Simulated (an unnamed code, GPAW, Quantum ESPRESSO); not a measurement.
# Angle-resolved view of monolayer T-HfTe2, part 5 of 7

Wanted: the bands by layer, the work function or ionisation potential, and valence spectra of monolayer T-HfTe2.

What experiments report for this system:
- Band energy, lower Te 5p valence band against Fermi level: -0.57 eV (ARPES; single layer grown by MBE on HOPG; 10 K; Measured in the low-temperature CDW state, relative to the Fermi level rather than the valence band top; passing remark). “Observation of possible excitonic charge density waves and metal-insulator transitions in atomically thin semimetals”, 2024, arxiv:2401.13886.

unnamed code, Quantum ESPRESSO 7.5 and GPAW 26.7.0; DFT, PBEsol, plane-wave PAW, default files, scalar-relativistic (the session's first sound run).

So far, work function, upper face (eV): step 3 (relaxing the atoms, PBEsol) 4.76; step 4 (bands by layer, PBEsol) 4.76; step 5 (with spin–orbit coupling, PBEsol spin-orbit) 4.72; step 7 (Quantum ESPRESSO: planar potential) 4.75.

## (8) Projected DOS and spectra

Level of this step: DFT, PBEsol, plane waves, ultrasoft GBRV pseudopotentials, scalar-relativistic (Quantum ESPRESSO).

projwfc.x splits the states by atom and shell, which the spectra need, since each shell has its own cross section.

projwfc.in reads:

```
&projwfc
  prefix = 'pes'
  outdir = './tmp'
  filpdos = 'pes'
  ngauss = 0
  degauss = 0.01102
  DeltaE = 0.05
  Emin = -29.91
  Emax = 12.09
/
```

Started as:

```sh
$ OMP_NUM_THREADS=1 mpirun -n 4 projwfc.x -in projwfc.in > projwfc.out
```

Output:

```text
[banner, memory and clock lines left out]
Program PROJWFC v.7.5 starts

          URL

     ./tmp/pes.save/

     IMPORTANT: XC functional enforced from input :
     Exchange-correlation= PBESOL
                           (   1   4  10   8   0   0   0)
     Any further DFT definition will be discarded
     Please, verify this is what you really want

     Check: negative core charge=   -0.000010

     negative rho (up, down):  1.126E-01 0.000E+00

     Gaussian broadening (read from input): ngauss,degauss=   0    0.011020

     Calling projwave ....
     one sub-group per band group will be used

     linear algebra parallelized on   4 procs

  Problem Sizes
  natomwfc =           21
  nx       =           11
  nbnd     =           20
  nkstot   =           19
  npwx     =         1747
  nkb      =           52

     Atomic states used for projection
     (read from pseudopotential files):

     state #   1: atom   1 (Te ), wfc  1 (l=0 m= 1)
     state #   2: atom   1 (Te ), wfc  2 (l=1 m= 1)
     state #   3: atom   1 (Te ), wfc  2 (l=1 m= 2)
     state #   4: atom   1 (Te ), wfc  2 (l=1 m= 3)
     state #   5: atom   2 (Hf ), wfc  1 (l=0 m= 1)
     state #   6: atom   2 (Hf ), wfc  2 (l=1 m= 1)
     state #   7: atom   2 (Hf ), wfc  2 (l=1 m= 2)
     state #   8: atom   2 (Hf ), wfc  2 (l=1 m= 3)
     state #   9: atom   2 (Hf ), wfc  3 (l=0 m= 1)
     state #  10: atom   2 (Hf ), wfc  4 (l=1 m= 1)
     state #  11: atom   2 (Hf ), wfc  4 (l=1 m= 2)
     state #  12: atom   2 (Hf ), wfc  4 (l=1 m= 3)
     state #  13: atom   2 (Hf ), wfc  5 (l=2 m= 1)
     state #  14: atom   2 (Hf ), wfc  5 (l=2 m= 2)
     state #  15: atom   2 (Hf ), wfc  5 (l=2 m= 3)
     state #  16: atom   2 (Hf ), wfc  5 (l=2 m= 4)
     state #  17: atom   2 (Hf ), wfc  5 (l=2 m= 5)
     state #  18: atom   3 (Te ), wfc  1 (l=0 m= 1)
     state #  19: atom   3 (Te ), wfc  2 (l=1 m= 1)
     state #  20: atom   3 (Te ), wfc  2 (l=1 m= 2)
     state #  21: atom   3 (Te ), wfc  2 (l=1 m= 3)

 k =   0.0000000000  0.0000000000  0.0000000000
==== e(   1) =   -62.45763 eV ====
     psi = 0.981*[#   5]+0.008*[#   2]+0.008*[#  19]+0.001*[#   1]+0.001*[#  18]

    |psi|^2 = 1.000
==== e(   2) =   -31.09079 eV ====
     psi = 0.987*[#   6]+0.003*[#   1]+0.003*[#  18]+0.002*[#   2]+0.002*[#  19]
          +0.002*[#  10]
    |psi|^2 = 1.000
==== e(   3) =   -31.07589 eV ====
     psi = 0.495*[#   7]+0.495*[#   8]+0.004*[#  11]+0.004*[#  12]
    |psi|^2 = 1.000
==== e(   4) =   -31.07589 eV ====
     psi = 0.495*[#   7]+0.495*[#   8]+0.004*[#  11]+0.004*[#  12]
    |psi|^2 = 1.000
==== e(   5) =   -12.12773 eV ====
     psi = 0.352*[#   1]+0.352*[#  18]+0.278*[#   9]+0.007*[#   2]+0.007*[#  19]
          +0.004*[#   5]
    |psi|^2 = 1.000
==== e(   6) =   -11.10952 eV ====
     psi = 0.335*[#   1]+0.335*[#  18]+0.319*[#  10]+0.008*[#   6]+0.001*[#   2]
          +0.001*[#  19]
    |psi|^2 = 1.000
==== e(   7) =    -4.67302 eV ====
     psi = 0.305*[#   2]+0.305*[#  19]+0.149*[#  13]+0.120*[#   9]+0.052*[#   1]
          +0.052*[#  18]+0.008*[#   5]
    |psi|^2 = 0.991
==== e(   8) =    -1.68992 eV ====
     psi = 0.201*[#  16]+0.201*[#  17]+0.115*[#   3]+0.115*[#   4]+0.115*[#  20]
          +0.115*[#  21]+0.065*[#  14]+0.065*[#  15]
    |psi|^2 = 0.991
==== e(   9) =    -1.68992 eV ====
     psi = 0.201*[#  16]+0.201*[#  17]+0.115*[#   3]+0.115*[#   4]+0.115*[#  20]
          +0.115*[#  21]+0.065*[#  14]+0.065*[#  15]
    |psi|^2 = 0.991
==== e(  10) =    -1.55552 eV ====
     psi = 0.491*[#   2]+0.491*[#  19]+0.010*[#  10]+0.005*[#   6]
    |psi|^2 = 0.996
==== e(  11) =     0.83194 eV ====
     psi = 0.240*[#   3]+0.240*[#   4]+0.240*[#  20]+0.240*[#  21]+0.015*[#  11]
          +0.015*[#  12]
    |psi|^2 = 0.994
==== e(  12) =     0.83194 eV ====
     psi = 0.240*[#   3]+0.240*[#   4]+0.240*[#  20]+0.240*[#  21]+0.015*[#  11]
          +0.015*[#  12]
    |psi|^2 = 0.994
==== e(  13) =     1.01330 eV ====
     psi = 0.758*[#  13]+0.078*[#   2]+0.078*[#  19]+0.005*[#   1]+0.005*[#  18]
          +0.002*[#   9]+0.001*[#   5]
    |psi|^2 = 0.927
==== e(  14) =     1.23487 eV ====
     psi = 0.309*[#  14]+0.309*[#  15]+0.162*[#  16]+0.162*[#  17]+0.004*[#   3]
          +0.004*[#   4]+0.004*[#  20]+0.004*[#  21]
    |psi|^2 = 0.957
==== e(  15) =     1.23487 eV ====
     psi = 0.309*[#  14]+0.309*[#  15]+0.162*[#  16]+0.162*[#  17]+0.004*[#   3]
          +0.004*[#   4]+0.004*[#  20]+0.004*[#  21]
    |psi|^2 = 0.957
==== e(  16) =     3.64538 eV ====
     psi = 0.081*[#   9]+0.021*[#  13]+0.014*[#   1]+0.014*[#  18]+0.011*[#   2]
          +0.011*[#  19]
    |psi|^2 = 0.152
[...]
psi = 0.219*[#   9]+0.036*[#   2]+0.036*[#  19]+0.034*[#   1]+0.034*[#  18]
          +0.016*[#  13]+0.002*[#   5]
[...]
psi = 0.130*[#   3]+0.130*[#   4]+0.130*[#  20]+0.130*[#  21]+0.120*[#  16]
          +0.120*[#  17]+0.102*[#  14]+0.102*[#  15]
[...]
psi = 0.130*[#   3]+0.130*[#   4]+0.130*[#  20]+0.130*[#  21]+0.120*[#  16]
          +0.120*[#  17]+0.102*[#  14]+0.102*[#  15]
[...]
k =   0.0000000000  0.0962250449  0.0000000000
[...]
+0.001*[#   1]+0.001*[#  18]
[...]
+0.002*[#  10]
[...]
psi = 0.495*[#   7]+0.495*[#   8]+0.004*[#  11]+0.004*[#  12]
[...]
+0.006*[#   2]+0.006*[#  19]+0.004*[#   5]+0.002*[#   3]+0.002*[#   4]
          +0.002*[#  20]+0.002*[#  21]
[...]
+0.002*[#  15]
[...]
+0.053*[#  18]+0.007*[#   5]+0.004*[#  11]+0.004*[#  12]
[...]
+0.074*[#   4]+0.074*[#  20]+0.074*[#  21]+0.048*[#  14]+0.048*[#  15]
          +0.002*[#  10]+0.002*[#  11]+0.002*[#  12]
[...]
+0.118*[#  21]+0.073*[#  14]+0.073*[#  15]+0.003*[#  11]+0.003*[#  12]

[...]
+0.045*[#   4]+0.045*[#  20]+0.045*[#  21]+0.028*[#  10]+0.006*[#  14]
          +0.006*[#  15]+0.005*[#   6]+0.003*[#   1]+0.003*[#  18]+0.001*[#  11]
          +0.001*[#  12]
[...]
+0.057*[#  14]+0.057*[#  15]+0.021*[#   9]+0.016*[#  16]+0.016*[#  17]
          +0.013*[#   1]+0.013*[#  18]+0.012*[#  11]+0.012*[#  12]+0.002*[#   2]
          +0.002*[#  19]
[...]
+0.100*[#  15]+0.045*[#  16]+0.045*[#  17]+0.014*[#  11]+0.014*[#  12]

[...]
+0.053*[#   2]+0.053*[#  19]+0.003*[#   3]+0.003*[#   4]+0.003*[#  20]
          +0.003*[#  21]+0.003*[#   1]+0.003*[#  18]+0.002*[#   9]+0.001*[#  11]
          +0.001*[#  12]
[...]
k =   0.0000000000  0.2886751346  0.0000000000
[...]
+0.002*[#   3]+0.002*[#   4]+0.002*[#  20]+0.002*[#  21]
[...]
+0.001*[#   6]+0.001*[#  18]
[...]
+0.001*[#   4]+0.001*[#  20]+0.001*[#  21]
[...]
+0.002*[#  20]+0.002*[#  21]+0.001*[#   2]+0.001*[#  19]
[...]
+0.001*[#  15]+0.001*[#  16]+0.001*[#  17]+0.001*[#  13]
[...]
+0.002*[#   3]+0.002*[#   4]+0.002*[#  20]+0.002*[#  21]
[...]
+0.005*[#  18]+0.001*[#   7]+0.001*[#   8]
[...]
+0.002*[#  16]+0.002*[#  17]
[...]
+0.004*[#  14]+0.004*[#  15]+0.002*[#  11]+0.002*[#  12]
[...]
+0.011*[#  20]+0.011*[#  21]+0.005*[#   1]+0.005*[#  18]
[...]
+0.007*[#   9]+0.002*[#  10]
[...]
+0.002*[#  12]
[...]
+0.001*[#   5]+0.001*[#   1]+0.001*[#  18]
[...]
k =   0.0000000000  0.3849001795  0.0000000000
[...]
+0.001*[#  18]+0.001*[#  11]+0.001*[#  12]+0.001*[#   6]
[...]
+0.001*[#   4]+0.001*[#  20]+0.001*[#  21]
[...]
+0.001*[#   1]+0.001*[#  18]
[...]
+0.003*[#   4]+0.003*[#  20]+0.003*[#  21]+0.003*[#   6]
[...]
+0.005*[#   9]+0.003*[#   7]+0.003*[#   8]
[...]
+0.006*[#   3]+0.006*[#   4]+0.006*[#  20]+0.006*[#  21]
[...]
+0.029*[#   4]+0.029*[#  20]+0.029*[#  21]
[...]
+0.001*[#  17]+0.001*[#  14]+0.001*[#  15]
[...]
+0.104*[#  21]+0.022*[#  16]+0.022*[#  17]
[...]
k =   0.0000000000  0.4811252244  0.0000000000
[...]
+0.005*[#   9]+0.003*[#   6]+0.002*[#   7]+0.002*[#   8]
[...]
+0.004*[#   3]+0.004*[#   4]+0.004*[#  20]+0.004*[#  21]
[...]
k =   0.0000000000 -0.5773502692  0.0000000000
[...]
+0.019*[#  16]+0.019*[#  17]+0.001*[#   2]+0.001*[#  19]
[...]
psi = 0.479*[#  16]+0.479*[#  17]+0.017*[#  14]+0.017*[#  15]
[...]
k =   0.0833333333  0.1443375673  0.0000000000
[...]
k =   0.0833333333  0.2405626122  0.0000000000
[...]
k =   0.0833333333  0.3367876570  0.0000000000
[...]
k =   0.0833333333  0.4330127019  0.0000000000
[...]
k =   0.0833333333  0.5292377468  0.0000000000
[...]
k =   0.1666666667  0.2886751346  0.0000000000
[...]
k =   0.1666666667  0.3849001795  0.0000000000
[...]
k =   0.1666666667  0.4811252244  0.0000000000
[...]
k =   0.1666666667  0.5773502692  0.0000000000
[...]
k =   0.2500000000  0.4330127019  0.0000000000
[...]
+0.015*[#  21]+0.003*[#   7]+0.003*[#   8]
[...]
+0.006*[#  10]+0.005*[#  11]+0.005*[#  12]
[...]
+0.008*[#  20]+0.008*[#  21]+0.004*[#  14]+0.004*[#  15]
[...]
k =   0.2500000000  0.5292377468  0.0000000000
[...]
+0.002*[#  12]+0.001*[#   1]+0.001*[#  18]
[...]
+0.001*[#   4]+0.001*[#  20]+0.001*[#  21]
[...]
+0.004*[#   2]+0.004*[#  19]
[...]
+0.003*[#   7]+0.003*[#   8]+0.001*[#   6]
[...]
+0.002*[#   8]
[...]
+0.005*[#  17]+0.004*[#   6]+0.002*[#   1]+0.002*[#  18]
[...]
+0.008*[#   9]+0.001*[#   7]+0.001*[#   8]
[...]
+0.002*[#   6]+0.001*[#   7]+0.001*[#   8]
[...]
+0.033*[#  20]+0.033*[#  21]+0.001*[#  11]+0.001*[#  12]
[...]
+0.015*[#   2]+0.015*[#  19]+0.005*[#  11]+0.005*[#  12]
[...]
+0.005*[#  18]+0.004*[#  10]
[...]
+0.004*[#  18]+0.002*[#   5]+0.001*[#  10]
[...]
+0.007*[#  18]+0.004*[#   5]
[...]
+0.003*[#   9]+0.002*[#  13]
[...]
+0.004*[#  21]
[...]
k =   0.3333333333  0.5773502692  0.0000000000
[...]
+0.002*[#   9]
[...]
+0.065*[#  13]+0.005*[#   5]
[...]
+0.002*[#  18]
[...]
+0.002*[#  18]
[...]
+0.007*[#   6]
[...]
+0.001*[#   8]
[...]
psi = 0.323*[#   2]+0.323*[#  19]+0.060*[#  16]+0.060*[#  17]+0.041*[#  14]
          +0.041*[#  15]+0.031*[#   1]+0.031*[#  18]+0.024*[#  11]+0.024*[#  12]
          +0.009*[#   3]+0.009*[#   4]+0.009*[#  20]+0.009*[#  21]+0.001*[#   7]
          +0.001*[#   8]
[...]
==== e(  13) =     2.03303 eV ====
     psi = 0.773*[#  13]+0.157*[#   9]
    |psi|^2 = 0.931
==== e(  14) =     2.27768 eV ====
     psi = 0.220*[#  16]+0.220*[#  17]+0.120*[#  14]+0.120*[#  15]+0.047*[#   3]
          +0.047*[#   4]+0.047*[#  20]+0.047*[#  21]+0.035*[#   2]+0.035*[#  19]
          +0.009*[#  11]+0.009*[#  12]
    |psi|^2 = 0.956
==== e(  15) =     2.27768 eV ====
     psi = 0.220*[#  16]+0.220*[#  17]+0.120*[#  14]+0.120*[#  15]+0.047*[#   3]
          +0.047*[#   4]+0.047*[#  20]+0.047*[#  21]+0.035*[#   2]+0.035*[#  19]
          +0.009*[#  11]+0.009*[#  12]
    |psi|^2 = 0.956
==== e(  16) =     4.23547 eV ====
     psi = 0.153*[#  16]+0.153*[#  17]+0.138*[#  14]+0.138*[#  15]+0.053*[#   2]
          +0.053*[#  19]+0.028*[#  11]+0.028*[#  12]+0.024*[#   3]+0.024*[#   4]
          +0.024*[#  20]+0.024*[#  21]+0.006*[#   1]+0.006*[#  18]
    |psi|^2 = 0.853
==== e(  17) =     4.23547 eV ====
     psi = 0.153*[#  16]+0.153*[#  17]+0.138*[#  14]+0.138*[#  15]+0.053*[#   2]
          +0.053*[#  19]+0.028*[#  11]+0.028*[#  12]+0.024*[#   3]+0.024*[#   4]
          +0.024*[#  20]+0.024*[#  21]+0.006*[#   1]+0.006*[#  18]
    |psi|^2 = 0.853
==== e(  18) =     4.89049 eV ====
     psi = 0.376*[#   9]+0.128*[#  13]+0.067*[#   3]+0.067*[#   4]+0.067*[#  20]
          +0.067*[#  21]+0.006*[#   5]
    |psi|^2 = 0.778
==== e(  19) =     7.00064 eV ====
     psi = 0.180*[#  11]+0.180*[#  12]+0.070*[#  14]+0.070*[#  15]+0.057*[#   2]
          +0.057*[#  19]+0.039*[#   1]+0.039*[#  18]+0.014*[#  16]+0.014*[#  17]
          +0.002*[#   3]+0.002*[#   4]+0.002*[#  20]+0.002*[#  21]
    |psi|^2 = 0.730
==== e(  20) =     7.00064 eV ====
     psi = 0.180*[#  11]+0.180*[#  12]+0.070*[#  14]+0.070*[#  15]+0.057*[#   2]
          +0.057*[#  19]+0.039*[#   1]+0.039*[#  18]+0.014*[#  16]+0.014*[#  17]
          +0.002*[#   3]+0.002*[#   4]+0.002*[#  20]+0.002*[#  21]
    |psi|^2 = 0.730

Lowdin Charges:

     Atom #   1: total charge =   5.6787, s =  1.6720,
     Atom #   1: total charge =   5.6787, p =  4.0067, pz=  1.4193, px=  1.2937, py=  1.2937,
     Atom #   1: total charge =   5.6787, d =  0.0000, dz2=  0.0000, dxz=  0.0000, dyz=  0.0000, dx2-y2=  0.0000, dxy=  0.0000,
     Atom #   2: total charge =  12.5504, s =  2.5796,
     Atom #   2: total charge =  12.5504, p =  7.4821, pz=  2.5496, px=  2.4663, py=  2.4663,
     Atom #   2: total charge =  12.5504, d =  2.4886, dz2=  0.3372, dxz=  0.6293, dyz=  0.6293, dx2-y2=  0.4464, dxy=  0.4464,
     Atom #   3: total charge =   5.6787, s =  1.6720,
     Atom #   3: total charge =   5.6787, p =  4.0067, pz=  1.4193, px=  1.2937, py=  1.2937,
     Atom #   3: total charge =   5.6787, d =  0.0000, dz2=  0.0000, dxz=  0.0000, dyz=  0.0000, dx2-y2=  0.0000, dxy=  0.0000,
     Spilling Parameter:   0.0038
```

This step gave:

```yaml
share_of_occupied_states_in_no_projected_shell: 0.0058 of the occupied states in the window
dos_at_the_fermi_level: 0.6822 states/eV/cell
```

This run's widths, added to any smearing of the DOS itself: Gaussian 0.1 eV, Lorentzian 0.2 eV plus 0.08 an eV of depth. Table of intensity by binding energy, zero at the Fermi level; values in % of the maximum within 13 eV:

| binding energy (eV) | 21.2 eV | 150 eV | 1486.7 eV | 2150 eV | 5414.7 eV |
| --- | --- | --- | --- | --- | --- |
| -1 | 2.00 | 2.28 | 2.14 | 2.15 | 2.23 |
| 0 | 19.4 | 13.4 | 16.8 | 16.6 | 15.4 |
| 1 | 43.2 | 51.8 | 47.0 | 47.3 | 49.0 |
| 2 | 98.6 | 98.0 | 98.4 | 98.3 | 98.2 |
| 3 | 63.6 | 65.6 | 64.6 | 64.7 | 65.3 |
| 4 | 43.9 | 59.8 | 51.8 | 52.5 | 56.7 |
| 5 | 18.5 | 25.4 | 22.0 | 22.4 | 24.3 |
| 6 | 3.42 | 5.66 | 4.57 | 4.66 | 5.26 |
| 7 | 1.57 | 4.07 | 2.85 | 2.95 | 3.61 |
| 8 | 1.12 | 5.27 | 3.25 | 3.41 | 4.51 |
| 9 | 1.28 | 10.8 | 6.16 | 6.52 | 9.03 |
| 10 | 3.55 | 42.3 | 23.4 | 24.9 | 35.1 |
| 11 | 6.42 | 86.7 | 47.7 | 50.7 | 71.9 |
| 12 | - | 31.3 | 17.0 | 18.2 | 26.0 |
| 13 | - | 9.39 | 5.18 | 5.51 | 7.83 |
| 14 | - | 4.10 | 2.30 | 2.44 | 3.43 |

Maxima picked by a test of local sharpness, so broad peaks and shoulders can be missing; peaks within 0.45 eV of a curve's cut are left out. Valence peaks, by row:

```
photon energy (eV)  binding energy (eV)  height (% of the maximum within 13 eV)  main shell  its share (%)
              21.2                 10.7                                   7.623       Hf 5d          77.14
              21.2                3.752                                   50.67       Te 5p          59.88
              21.2                1.852                                     100       Hf 5d          51.14
              21.2               0.2022                                   28.19       Hf 5d          65.73
               150                10.75                                    95.3       Te 5s          95.92
               150                3.802                                   64.66       Te 5p          78.12
               150                1.852                                     100       Te 5p          79.66
               150               0.2522                                   22.41       Te 5p          74.53
              1487                10.75                                   52.57       Te 5s          88.62
              1487                3.802                                   57.27       Te 5p          68.22
              1487                1.852                                     100       Te 5p           61.6
              1487               0.2022                                   25.39       Hf 5d           48.9
              2150                10.75                                    55.9       Te 5s          89.27
              2150                3.802                                   57.96       Te 5p          68.59
              2150                1.852                                     100       Te 5p          62.68
              2150               0.2022                                   25.14       Te 5p          49.49
              5415                10.75                                   79.08       Te 5s           92.5
              5415                3.802                                   61.64       Te 5p          70.02
              5415                1.852                                     100       Te 5p          68.05
              5415               0.2522                                   23.97       Te 5p          59.53
```

Spectra as before, but with a recipe of its own (widths, and in some runs the light), which changes peak heights and what is resolved: Gaussian 0.1 eV, Lorentzian 0.2 eV plus 0.08 times the binding energy, unpolarised light, analyser at 54.7°, emission 60° from the normal, Fermi edge at 20 K; some photon energies differ too.

(Part 5 of 7 ends here.)

[Logs are printed without paths, hosts, clocks, repeated set-up lines and the standing remarks that a program may print on its own settings, such as how far it seeks lower states.]

[Hosts, paths, dates, database ids (printed as entryN), source tags and the programs' standing remarks are cut or masked in the printed files.]

[Maps of the electrostatic potential energy from the unnamed code leave out the sawtooth potential of an applied field or a dipole correction, so their vacuum need not be flat; work functions include it.]
